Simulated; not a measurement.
**Charge state 0 of Hf_Sr in SrO (Fm-3m)**

One charge state (0) of a substitutional impurity in SrO (Fm-3m), run in a cell of 54 host atoms with 1 Sr taken out and 1 Hf put in.

Program: an electronic-structure code. Level of theory: plane-wave PAW DFT, r2SCAN; relaxation and single points of a defect supercell. Results are calculated unless marked as measured.

## Step 1: Starting point

The cell holds 54 atoms: 26 Sr, 27 O and 1 Hf. Its edges and angles: a = 10.947 Å, b = 10.947 Å, c = 10.947 Å, α = 60.0°, β = 60.0°, γ = 60.0°. It derives from SrO (space group Fm-3m). Nearest the centre at fractional (0.500, 0.500, 0.500): Hf27 at 0.00 Å, O30 at 2.58 Å, O36 at 2.58 Å, O52 at 2.58 Å, O48 at 2.58 Å, O46 at 2.58 Å, O34 at 2.58 Å, Sr11 at 3.65 Å.

Structure file:

```xyz
54
Lattice="0.0000 7.7404 7.7404 7.7404 0.0000 7.7404 7.7404 7.7404 0.0000" Properties=species:S:1:pos:R:3 pbc="T T T"
Sr    2.5801    2.5801    2.5801
O     0.0000    0.0000    0.0000
Sr    5.1603    5.1603    2.5801
O     2.5801    2.5801    0.0000
Sr    7.7404    7.7404    2.5801
O     5.1603    5.1603    0.0000
Sr    5.1603    2.5801    5.1603
O     2.5801    0.0000    2.5801
Sr    7.7404    5.1603    5.1603
O     5.1603    2.5801    2.5801
Sr   10.3205    7.7404    5.1603
O     7.7404    5.1603    2.5801
Sr    7.7404    2.5801    7.7404
O     5.1603    0.0000    5.1603
Sr   10.3205    5.1603    7.7404
O     7.7404    2.5801    5.1603
Sr   12.9007    7.7404    7.7404
O    10.3205    5.1603    5.1603
Sr    2.5801    5.1603    5.1603
O     0.0000    2.5801    2.5801
Sr    5.1603    7.7404    5.1603
O     2.5801    5.1603    2.5801
Sr    7.7404   10.3205    5.1603
O     5.1603    7.7404    2.5801
Sr    5.1603    5.1603    7.7404
O     2.5801    2.5801    5.1603
Hf    7.7404    7.7404    7.7404
O     5.1603    5.1603    5.1603
Sr   10.3205   10.3205    7.7404
O     7.7404    7.7404    5.1603
Sr    7.7404    5.1603   10.3205
O     5.1603    2.5801    7.7404
Sr   10.3205    7.7404   10.3205
O     7.7404    5.1603    7.7404
Sr   12.9007   10.3205   10.3205
O    10.3205    7.7404    7.7404
Sr    2.5801    7.7404    7.7404
O     0.0000    5.1603    5.1603
Sr    5.1603   10.3205    7.7404
O     2.5801    7.7404    5.1603
Sr    7.7404   12.9007    7.7404
O     5.1603   10.3205    5.1603
Sr    5.1603    7.7404   10.3205
O     2.5801    5.1603    7.7404
Sr    7.7404   10.3205   10.3205
O     5.1603    7.7404    7.7404
Sr   10.3205   12.9007   10.3205
O     7.7404   10.3205    7.7404
Sr    7.7404    7.7404   12.9007
O     5.1603    5.1603   10.3205
Sr   10.3205   10.3205   12.9007
O     7.7404    7.7404   10.3205
Sr   12.9007   12.9007   12.9007
O    10.3205   10.3205   10.3205
```

Known beforehand: the electronic dielectric constant, 3.86, and the static one, 21.43, computed on the host (DFPT, PBEsol, on the r2SCAN cell), and a cell off the functional's own equilibrium shifts the ionic part.

The cell's shortest repeat is 10.9 Å.

The run is spin-polarised, with the moment locked to 2 μB.

## Step 2: Relaxing the atoms, r2SCAN

Each atom starts 0.05 Å or so off its site in a random direction: a symmetric start keeps its symmetry, and would miss off-centre moves and Jahn–Teller distortions. Forces are taken at one point at (¼, ¼, ¼). The moment is locked at 2 μB to get this spin state; other moments, where tried, are runs of their own.

Input file q0_M2.relax/input.yaml:

```yaml
crystal:
  lattice:
    - [0.0, 2.58013597, 2.58013597]
    - [2.58013597, 0.0, 2.58013597]
    - [2.58013597, 2.58013597, 0.0]
  atoms:
    - { symbol: Sr, position: [0.5, 0.5, 0.5] }
    - { symbol: O, position: [0.0, 0.0, 0.0] }
  supercell: [3, 3, 3]
  defects: [{ substitution: { at: 26, symbol: Hf } }]
basis:
  ecutwfc: 500
  xc_grid: 2
hamiltonian:
  xc: r2scan
  pseudopotentials: { kind: paw, paw: { folder: soft_1 } }
kpoints:
  mp_grid: { grid: [1, 1, 1], shift: [0.25, 0.25, 0.25] }
magnetization:
  spin_polarized: true
  initial_magnetization: 2
  spin_locking: { lock_magnetization: hard }
scf:
  occupations: { method: fixed }
  max_iter: 100
output:
  forces: true
  charged_corrections: { epsilon: 3.86, static_epsilon: 21.43 }
relax:
  f_tol: 0.02
  max_steps: 80
  random_displacement: { amplitude: 0.05, seed: 6692 }
checkpoint:
  write: "../q0_M2.relax.run"
  compress: false
  write_wavefunctions: true
  write_every: 100000
```

Started as:

```bash
$ dft run input.yaml --threads 4 --pin off --max-ram 15073MiB --backend cpu --events-out ev --progress --plain --runs-dir out
```

Numbers of over 12 decimals in the logs are rounded to 6 here.

The program printed:

```text
[... repeated set-up lines and file paths are left out, and long positions are rounded to six places ...]
Warning: This run holds its total moment fixed (magnetization.spin_locking.lock_magnetization: hard) and mixes its density by anderson or broyden (scf.mixing.algorithm, typed or taken by auto). [...]
Engine: dft, x86_64-unknown-linux-gnu
Pseudopotentials: kind: paw
Pseudopotential: Sr, paw, valence charge 10, recommended cutoff 500 eV (meta_gga), soft_1/Sr.paw
Pseudopotential: O, paw, valence charge 6, recommended cutoff 500 eV (meta_gga), soft_1/O.paw
Pseudopotential: Hf, paw, valence charge 26, recommended cutoff 500 eV (meta_gga), soft_1/Hf.paw
Functional definition: r2SCAN
  parameter k0 = 0.174
  parameter k1 = 0.065
  parameter a1 = 4.9479
  exchange = r2scan_x(k0 = k0, k1 = k1, a1 = a1)
  correlation = r2scan_c
Crystal: 54 atoms, lattice volume = 927.516 Å³
Basis set: ecut = 500 eV, 23505 PW (Γ), exchange–correlation on 160×160×160 points (8 copies of the dense FFT grid, shifted against one another)
Bands: 279, of which v1, the nominal top of the filled ones, is band 224 counted from 1 (223 counted from 0)
Symmetry: 1 space group operations
k-points: 1
Non-local potential: Sr, projectors of the file, l = 0: 3, l = 1: 2, l = 2: 2
Non-local potential: O, projectors of the file, l = 0: 2, l = 1: 2, l = 2: 1
Non-local potential: Hf, projectors of the file, l = 0: 3, l = 1: 2, l = 2: 2, l = 3: 3
PAW form: soft (Blöchl's): semilocal exchange-correlation on the pseudo side does not see the compensation charge
PAW frozen core: Sr, regenerated for the run's functional (the file was generated under x = pbe(κ = 0.804, μ = 0.219515), c = pbe(β = 0.066725))
PAW frozen core: O, regenerated for the run's functional (the file was generated under x = pbe(κ = 0.804, μ = 0.219515), c = pbe(β = 0.066725))
PAW frozen core: Hf, regenerated for the run's functional (the file was generated under x = pbe(κ = 0.804, μ = 0.219515), c = pbe(β = 0.066725))
PAW one-centre angular grid: Sr, 302 points (default); XC on 160 Gauss nodes
PAW one-centre angular grid: O, 302 points (default); XC on 160 Gauss nodes
PAW one-centre angular grid: Hf, 974 points (default); XC on 224 Gauss nodes
Initial density: superposition of atomic densities (chi_scale 0.1, normalization cell, long waves kept (reshape's long-wave potential 0.10 eV rms))
Starting moments: Σ|m| = 2 μB on 54 of 54 sites
Initial wavefunctions: pseudopotential atomic-orbital guess
Functional: x = r2scan, c = r2scan; τ floored in thin density (d = 2e-4 eV/Å³)
SCF iter   1: F=—  HF=-123606.765248 eV  |F-HF|=—  |Δ(HF+E_count)|=         —  Δρ=4.15e-2 (↑4.15e-2 ↓3.96e-2)  dr2=4.83e1  dr2_τ=5.32e-1  dr2_m=2.47e-1  M=2.000 μB ∫|m|=2.024 μB  β_m=1.20  ethr=3.10e-3  ⟨swp⟩=10.0  Hψ=1992  notcnv=0  defer=102
preconditioner: auto → Resta (q_TF=auto, 2.417 Å⁻¹)  ε∞=3.3  [insulator: Δε(μ)=0.006 eV  Ē_g=15.691 eV  n_scr=228 (ndim 8)  ℏωp=24.0 eV  f_vac=0.000  ε∞_Penn≈3.3]
spin=Collinear: Resta preconditioning applied to the charge; magnetization (m = ρ↑ − ρ↓) channel mixes plain (no charge-response kernel on spin).
SCF iter   2: F=—  HF=-123603.400293 eV  |F-HF|=—  |Δ(HF+E_count)|=    3.36e0  Δρ=1.66e-2 (↑1.65e-2 ↓1.66e-2)  dr2=9.95e0  dr2_τ=2.05e-1  dr2_m=1.23e-2  M=2.000 μB ∫|m|=2.223 μB  β_m=1.20  ethr=3.10e-3  ⟨swp⟩=4.0  Hψ=1055  notcnv=0  defer=102  κ⁻¹=1.0e0(r=1)
SCF iter   3: F=—  HF=-123603.738034 eV  |F-HF|=—  |Δ(HF+E_count)|=   3.38e-1  Δρ=1.06e-2 (↑1.06e-2 ↓1.06e-2)  dr2=4.76e0  dr2_τ=3.75e-2  dr2_m=7.06e-4  M=2.000 μB ∫|m|=2.218 μB  β_m=1.20  ethr=2.22e-3  ⟨swp⟩=3.5  Hψ=739  notcnv=0  defer=104  κ⁻¹=3.2e-2(r=2)
SCF iter   4: F=—  HF=-123604.998442 eV  |F-HF|=—  |Δ(HF+E_count)|=    1.26e0  Δρ=3.99e-3 (↑3.93e-3 ↓3.99e-3)  dr2=6.54e-1  dr2_τ=6.05e-3  dr2_m=1.51e-3  M=2.000 μB ∫|m|=2.150 μB  β_m=1.20  ethr=1.06e-3  ⟨swp⟩=3.0  Hψ=921  notcnv=0  defer=103  κ⁻¹=8.8e-3(r=3)
SCF iter   5: F=—  HF=-123605.137092 eV  |F-HF|=—  |Δ(HF+E_count)|=   1.39e-1  Δρ=2.15e-3 (↑2.14e-3 ↓2.15e-3)  dr2=1.10e-1  dr2_τ=1.79e-3  dr2_m=3.59e-4  M=2.000 μB ∫|m|=2.167 μB  β_m=1.20  ethr=1.46e-4  ⟨swp⟩=4.5  Hψ=990  notcnv=0  defer=106  κ⁻¹=9.1e-4(r=4)
SCF iter   6: F=—  HF=-123605.172565 eV  |F-HF|=—  |Δ(HF+E_count)|=   3.55e-2  Δρ=9.21e-4 (↑9.21e-4 ↓8.94e-4)  dr2=2.14e-2  dr2_τ=3.55e-4  dr2_m=3.51e-4  M=2.000 μB ∫|m|=2.169 μB  β_m=1.20  ethr=2.46e-5  ⟨swp⟩=4.5  Hψ=869  notcnv=0  defer=106  κ⁻¹=2.9e-4(r=5)
SCF iter   7: F=—  HF=-123605.178799 eV  |F-HF|=—  |Δ(HF+E_count)|=   6.23e-3  Δρ=4.59e-4 (↑4.59e-4 ↓4.10e-4)  dr2=5.77e-3  dr2_τ=9.46e-5  dr2_m=6.46e-5  M=2.000 μB ∫|m|=2.171 μB  β_m=1.20  ethr=4.78e-6  ⟨swp⟩=4.5  Hψ=920  notcnv=0  defer=106  κ⁻¹=1.2e-4(r=6)
SCF iter   8: F=—  HF=-123605.182606 eV  |F-HF|=—  |Δ(HF+E_count)|=   3.81e-3  Δρ=3.32e-4 (↑3.32e-4 ↓2.35e-4)  dr2=1.94e-3  dr2_τ=2.14e-5  dr2_m=3.27e-5  M=2.000 μB ∫|m|=2.174 μB  β_m=1.20  ethr=1.29e-6  ⟨swp⟩=4.5  Hψ=1021  notcnv=0  defer=106  κ⁻¹=1.4e-5(r=7)
SCF iter   9: F=—  HF=-123605.183155 eV  |F-HF|=—  |Δ(HF+E_count)|=   5.48e-4  Δρ=3.11e-4 (↑3.11e-4 ↓2.11e-4)  dr2=1.74e-3  dr2_τ=1.30e-5  dr2_m=2.58e-5  M=2.000 μB ∫|m|=2.173 μB  β_m=1.20  ethr=4.33e-7  ⟨swp⟩=3.5  Hψ=915  notcnv=0  defer=106  κ⁻¹=1.4e-6(r=8)
SCF iter  10: F=—  HF=-123605.184241 eV  |F-HF|=—  |Δ(HF+E_count)|=   1.09e-3  Δρ=2.84e-4 (↑2.84e-4 ↓1.78e-4)  dr2=1.52e-3  dr2_τ=8.53e-6  dr2_m=2.64e-5  M=2.000 μB ∫|m|=2.172 μB  β_m=1.20  ethr=3.88e-7  ⟨swp⟩=4.5  Hψ=924  notcnv=0  defer=106  κ⁻¹=4.0e-6(r=8)
SCF iter  11: F=—  HF=-123605.184840 eV  |F-HF|=—  |Δ(HF+E_count)|=   5.99e-4  Δρ=2.77e-4 (↑2.77e-4 ↓1.74e-4)  dr2=1.48e-3  dr2_τ=7.90e-6  dr2_m=2.43e-5  M=2.000 μB ∫|m|=2.172 μB  β_m=1.20  ethr=3.38e-7  ⟨swp⟩=4.0  Hψ=919  notcnv=0  defer=106  κ⁻¹=1.7e-6(r=8)
SCF iter  12: F=—  HF=-123605.185287 eV  |F-HF|=—  |Δ(HF+E_count)|=   4.47e-4  Δρ=2.72e-4 (↑2.72e-4 ↓1.72e-4)  dr2=1.44e-3  dr2_τ=7.54e-6  dr2_m=2.27e-5  M=2.000 μB ∫|m|=2.172 μB  β_m=1.20  ethr=3.30e-7  ⟨swp⟩=4.0  Hψ=919  notcnv=0  defer=106  κ⁻¹=3.3e-6(r=8)
SCF iter  13: F=—  HF=-123605.186875 eV  |F-HF|=—  |Δ(HF+E_count)|=   1.59e-3  Δρ=2.25e-4 (↑2.25e-4 ↓1.56e-4)  dr2=9.95e-4  dr2_τ=9.04e-6  dr2_m=4.93e-5  M=2.000 μB ∫|m|=2.172 μB  β_m=1.20  ethr=3.22e-7  ⟨swp⟩=6.0  Hψ=1481  notcnv=0  defer=106  κ⁻¹=2.6e-5(r=8)
SCF iter  14: F=—  HF=-123605.186670 eV  |F-HF|=—  |Δ(HF+E_count)|=   2.04e-4  Δρ=1.93e-4 (↑1.93e-4 ↓1.26e-4)  dr2=6.38e-4  dr2_τ=6.43e-6  dr2_m=4.35e-5  M=2.000 μB ∫|m|=2.172 μB  β_m=1.20  ethr=2.22e-7  ⟨swp⟩=5.0  Hψ=973  notcnv=0  defer=106  κ⁻¹=1.6e-4(r=8)
[...]
relax step   8: F+E_penalty+E_count = -123607.40696373 eV  Δ(F+E_penalty+E_count) = +7.832e-4 eV  max|allowed force component| = 3.770e-2 eV/Å  Δτ_max = 0.0094 Å  (10 SCF iters, rejected (line search))
SCF iter   1: F=—  HF=-123607.404651 eV  |F-HF|=—  |Δ(HF+E_count)|=         —  Δρ=2.11e-4 (↑2.11e-4 ↓1.97e-4)  dr2=1.43e-3  dr2_τ=3.10e-3  dr2_m=6.54e-6  M=2.000 μB ∫|m|=2.278 μB  β_m=1.20  ethr=3.26e-6  ⟨swp⟩=6.0  Hψ=1158  notcnv=0  defer=106
SCF iter   2: F=—  HF=-123607.406929 eV  |F-HF|=—  |Δ(HF+E_count)|=   2.28e-3  Δρ=1.18e-4 (↑1.18e-4 ↓1.17e-4)  dr2=5.10e-4  dr2_τ=5.87e-6  dr2_m=3.54e-7  M=2.000 μB ∫|m|=2.278 μB  β_m=1.20  ethr=3.19e-7  ⟨swp⟩=2.0  Hψ=1050  notcnv=0  defer=106  κ⁻¹=1.0e0(r=1)
SCF iter   3: F=—  HF=-123607.406819 eV  |F-HF|=—  |Δ(HF+E_count)|=   1.09e-4  Δρ=6.94e-5 (↑6.93e-5 ↓6.94e-5)  dr2=1.68e-4  dr2_τ=1.67e-6  dr2_m=2.12e-8  M=2.000 μB ∫|m|=2.278 μB  β_m=1.20  ethr=1.14e-7  ⟨swp⟩=2.5  Hψ=797  notcnv=0  defer=105  κ⁻¹=3.0e-2(r=2)
SCF iter   4: F=—  HF=-123607.406810 eV  |F-HF|=—  |Δ(HF+E_count)|=   9.38e-6  Δρ=2.31e-5 (↑2.19e-5 ↓2.31e-5)  dr2=1.60e-5  dr2_τ=2.63e-7  dr2_m=6.18e-8  M=2.000 μB ∫|m|=2.278 μB  β_m=1.20  ethr=3.76e-8  ⟨swp⟩=2.0  Hψ=797  notcnv=0  defer=105  κ⁻¹=2.2e-3(r=3)
SCF iter   5: F=—  HF=-123607.408532 eV  |F-HF|=—  |Δ(HF+E_count)|=   1.72e-3  Δρ=1.17e-5 (↑1.13e-5 ↓1.17e-5)  dr2=4.54e-6  dr2_τ=5.34e-8  dr2_m=4.52e-9  M=2.000 μB ∫|m|=2.278 μB  β_m=1.20  ethr=3.57e-9  ⟨swp⟩=2.5  Hψ=762  notcnv=0  defer=95  κ⁻¹=3.2e-4(r=4)
SCF iter   6: F=—  HF=-123607.408532 eV  |F-HF|=—  |Δ(HF+E_count)|=   1.72e-7  Δρ=4.17e-6 (↑4.17e-6 ↓3.59e-6)  dr2=5.89e-7  dr2_τ=8.17e-9  dr2_m=1.08e-8  M=2.000 μB ∫|m|=2.278 μB  β_m=1.20  ethr=1.01e-9  ⟨swp⟩=3.5  Hψ=1004  notcnv=0  defer=95  κ⁻¹=7.0e-5(r=5)
SCF iter   7: F=—  HF=-123607.408532 eV  |F-HF|=—  |Δ(HF+E_count)|=   5.56e-8  Δρ=2.05e-6 (↑2.05e-6 ↓2.05e-6)  dr2=9.41e-8  dr2_τ=1.83e-9  dr2_m=2.15e-9  M=2.000 μB ∫|m|=2.278 μB  β_m=1.20  ethr=2.23e-11  ⟨swp⟩=3.0  Hψ=2016  notcnv=0  κ⁻¹=2.0e-5(r=6)
SCF iter   8: F=-123607.408532 eV  HF=-123607.408532 eV  |F-HF|=5.15e-9  |Δ(HF+E_count)|=   2.15e-8  Δρ=1.47e-6 (↑1.47e-6 ↓1.47e-6)  dr2=3.71e-8  dr2_τ=8.17e-10  dr2_m=2.25e-10  M=2.000 μB ∫|m|=2.278 μB  ethr=2.10e-11  ⟨swp⟩=3.5  Hψ=1460  notcnv=0
SCF 9 converged in 8 iterations: F = -123607.408532 eV  dr2 = 3.71e-8
relax step   9: F+E_penalty+E_count = -123607.40853189 eV  Δ(F+E_penalty+E_count) = -7.849e-4 eV  max|allowed force component| = 3.653e-3 eV/Å  Δτ_max = 0.0045 Å  (8 SCF iters, accepted)
NSCF: frozen V_eff on 1 k-points
the band table was solved once a step of the walk had ended and its energy, with any forces and stress, was formed, with the checks that follow a solve (2923 applications of the Hamiltonian). They found nothing against the state; [...]
iter 1 solved again at ethr=8.29e-12 eV; its pass at ethr=3.10e-3 eV (dr2=3.71e-8 eV) is discarded
SCF iter   1: F=—  HF=-123607.408532 eV  |F-HF|=—  |Δ(HF+E_count)|=         —  Δρ=1.47e-6 (↑1.47e-6 ↓1.47e-6)  dr2=3.70e-8  dr2_τ=8.15e-10  dr2_m=2.26e-10  M=2.000 μB ∫|m|=2.278 μB  β_m=1.20  ethr=8.29e-12  ⟨swp⟩=2.0  Hψ=1610  notcnv=0
SCF iter   2: F=-123607.408532 eV  HF=-123607.408532 eV  |F-HF|=6.81e-9  |Δ(HF+E_count)|=   1.34e-9  Δρ=1.08e-6 (↑1.08e-6 ↓1.06e-6)  dr2=2.08e-8  dr2_τ=4.46e-10  dr2_m=1.53e-11  M=2.000 μB ∫|m|=2.278 μB  ethr=8.26e-12  ⟨swp⟩=2.0  Hψ=1014  notcnv=0
SCF 10 converged in 2 iterations: F = -123607.408532 eV  dr2 = 2.08e-8
NSCF: frozen V_eff on 1 k-points
the band table was solved once a step of the walk had ended and its energy, with any forces and stress, was formed, with the checks that follow a solve (1973 applications of the Hamiltonian). They found nothing against the state; [...]
SCF converged after 2 iterations
Stability not checked: this state was not tested for a lower state beside it, because the mixer in use, unlike msr1, does not test its closes by its own steps (another_mixer; see scf.mixing.algorithm and scf.lower_state_search)
Magnetization: 2.0000 μB (225.0000 up, 223.0000 down)
Absolute magnetization: 2.2680 μB (∫|ρ↑−ρ↓|, with the PAW one-centre terms)
Spin contamination: 0.0014 ħ² per cell (⟨S²⟩ above its minimum at these occupations)
Per-site moments (μB) at R_I (Å): [(0.012209, 1.062319), (-0.00519491, 1.052774), (0.013570, 1.064939), [... 51 left out ...]
Free energy (F): -123607.408532 eV
Harris-Foulkes:  -123607.408532 eV  (|F-HF|=6.81e-9)
Internal energy: -123607.408532 eV  (E = F + TS)
E sigma→0 (E₀):  -123607.408532 eV
Fermi energy:    11.729524 (↑ 11.729524, ↓ 7.589767) eV
--- Per-component energies (eV) ---
  E_band       = -2054.612380
  E_kinetic    = 11111.499922
  E_local      = -33759.709908  (includes V_loc(G=0)·N_el)
  E_nonlocal   = 7493.410568
  E_hartree    = 11306.568586
  E_xc         = -6508.580824
  E_vxc        = -7547.361814  (∫ρ·V_xc dr)
  E_paw        = -82668.530806  (= ΣΔE_a)
  E_vpaw       = -2396.865505  (= ΣTr[D̂ρ^β])
  E_aug_tail   = 0.007452  (compensation charges beyond the density's cutoff)
  E_vtau       = 431.268612  (kinetic-family band-sum trace: ∫τ·v_τ [+ j·A + Jᵃ·Aᵃ] dr)
  E_ewald      = -30577.735725
  E_core_change = -4.337797  (= ΣΔE_core)
  E_smearing   = -0.000000  (= −TS)
  E_closure    = -0.000000  (closes the sum)
  Σ components = -123607.408532   (vs F -123607.408532, Δ=0.00e0)
--- Forces (eV/Å), atoms counted from 1 ---
  atom   1  Sr     0.00067669    -0.00051339     0.00138807
  atom   2  O      0.00022947     0.00205881    -0.00017407
  [... 6 atoms left out ...]
  atom   9  Sr    -0.00018488    -0.00076802    -0.00012904
  [... 1 atom left out ...]
  atom  11  Sr    -0.00078625    -0.00010054     0.00044826
  [... 3 atoms left out ...]
  atom  15  Sr    -0.00129475     0.00143989    -0.00038621
  [... 11 atoms left out ...]
  atom  27  Hf    -0.00271309     0.00033973     0.00368397
  [... 2 atoms left out ...]
  atom  30  O     -0.00107988    -0.00168646    -0.00237028
  [... 3 atoms left out ...]
  atom  34  O     -0.00088964    -0.00024230    -0.00277055
  [... 1 atom left out ...]
  atom  36  O      0.00274904     0.00075145     0.00130309
  [... 9 atoms left out ...]
  atom  46  O     -0.00209528    -0.00035797    -0.00208124
  [... 1 atom left out ...]
  atom  48  O      0.00157312     0.00263439     0.00071854
  [... 3 atoms left out ...]
  atom  52  O      0.00240428     0.00116925     0.00111176
  [... 2 atoms left out ...]
  max |Σ_I F_I| component: 2.08e-3 eV/Å
--- Band table (eV) ---
  k-point 0 ↑: bands = ["-54.1941", "-25.8980", "-25.8459", "-25.8445", [... 271 left out ...] "15.5341", "15.6711", "15.8506", "15.9327"]
  k-point 0 ↓: bands = ["-54.1597", "-25.8661", "-25.8143", "-25.8129", [... 271 left out ...] "15.5920", "15.7165", "15.9046", "16.0013"]
--- Relaxed structure (9 steps of the walk, 7 accepted, 0 SCFs on fresh bases) ---
  F+E_penalty+E_count = -123607.40853189 eV   max|allowed force component| = 3.653e-3 eV/Å
  atoms:
    - { symbol: Sr, position: [0.166694, 0.166831, 0.167010] }
    - { symbol: O, position: [-0.000261, -6.682143915770092e-5, 1.8297081351860677e-5] }
    [... 6 atoms left out ...]
    - { symbol: Sr, position: [0.166940, 0.500545, 0.500694] }
    [... 1 atom left out ...]
    - { symbol: Sr, position: [0.167431, 0.499909, 0.832359] }
    [... 3 atoms left out ...]
    - { symbol: Sr, position: [0.167431, 0.832215, 0.500047] }
    [... 11 atoms left out ...]
    - { symbol: Hf, position: [0.499714, 0.499892, 0.500066] }
    [... 2 atoms left out ...]
    - { symbol: O, position: [0.359199, 0.359379, 0.640272] }
    [... 3 atoms left out ...]
    - { symbol: O, position: [0.359180, 0.640182, 0.359458] }
    [... 1 atom left out ...]
    - { symbol: O, position: [0.359515, 0.640416, 0.640583] }
    [... 9 atoms left out ...]
    - { symbol: O, position: [0.639974, 0.359389, 0.359477] }
    [... 1 atom left out ...]
    - { symbol: O, position: [0.640270, 0.359683, 0.640563] }
    [... 3 atoms left out ...]
    - { symbol: O, position: [0.640306, 0.640438, 0.359776] }
    [... 2 atoms left out ...]
```

Elapsed: 6.1 min, on 4 threads of Intel Xeon 6975P-C (Granite Rapids), shared host; peak memory 4.1 GiB.

Step by step:

```tsv
step	energy less that of the first step (eV)	largest force component (eV/Å)
1	0.0000	1.3066
2	-1.0824	0.8679
3	-1.8214	0.6336
4	-1.7819	2.1719
5	-2.1672	0.4352
6	-2.2153	0.1466
7	-2.2204	0.0353
8	-2.2196	0.0377
9	-2.2212	0.0037
```

Relaxation steps 4, 8 were tried and not accepted.

The atoms that moved most (Å, from the sites as typed, ahead of the random displacement, the mean shift of all atoms taken out):

```tsv
atom	dx	dy	dz	length
O48	0.002	-0.405	0.002	0.405
O36	-0.405	0.002	0.002	0.405
O30	-0.002	-0.002	0.405	0.405
O46	0.404	-0.003	-0.002	0.404
O52	0.002	0.002	-0.404	0.404
O34	-0.002	0.404	-0.002	0.404
Sr17	0.028	0.005	0.005	0.029
Sr37	-0.028	-0.005	-0.005	0.029
```

The largest force component ends at 0.0037 eV/Å, within the tolerance of 0.02 eV/Å. The energy fell by 2.22 eV, counted from the randomly displaced start.

Neighbours of Hf27 at the end:

```tsv
atom	distance (Å)
O30	2.175
O36	2.175
O48	2.175
O46	2.176
O52	2.176
O34	2.176
Sr9	3.636
Sr29	3.636
Sr25	3.636
Sr21	3.636
Sr33	3.636
Sr45	3.636
Sr11	3.637
Sr15	3.638
Sr31	3.638
Sr23	3.638
```

(Part 1 of 2 ends here.)

[Logs are printed without paths, hosts, clocks, repeated set-up lines and the standing remarks that a program may print on its own settings, such as how far it seeks lower states.]

[Hosts, paths, dates, database ids (printed as entryN), source tags and the programs' standing remarks are cut or masked in the printed files.]

[A defect's name tells the site on which it was built; relaxed atoms can leave that site.]

[For some hosts the program warned that the k-mesh of the response run may be too coarse for force constants and the static dielectric constant; such warnings are not shown here.]
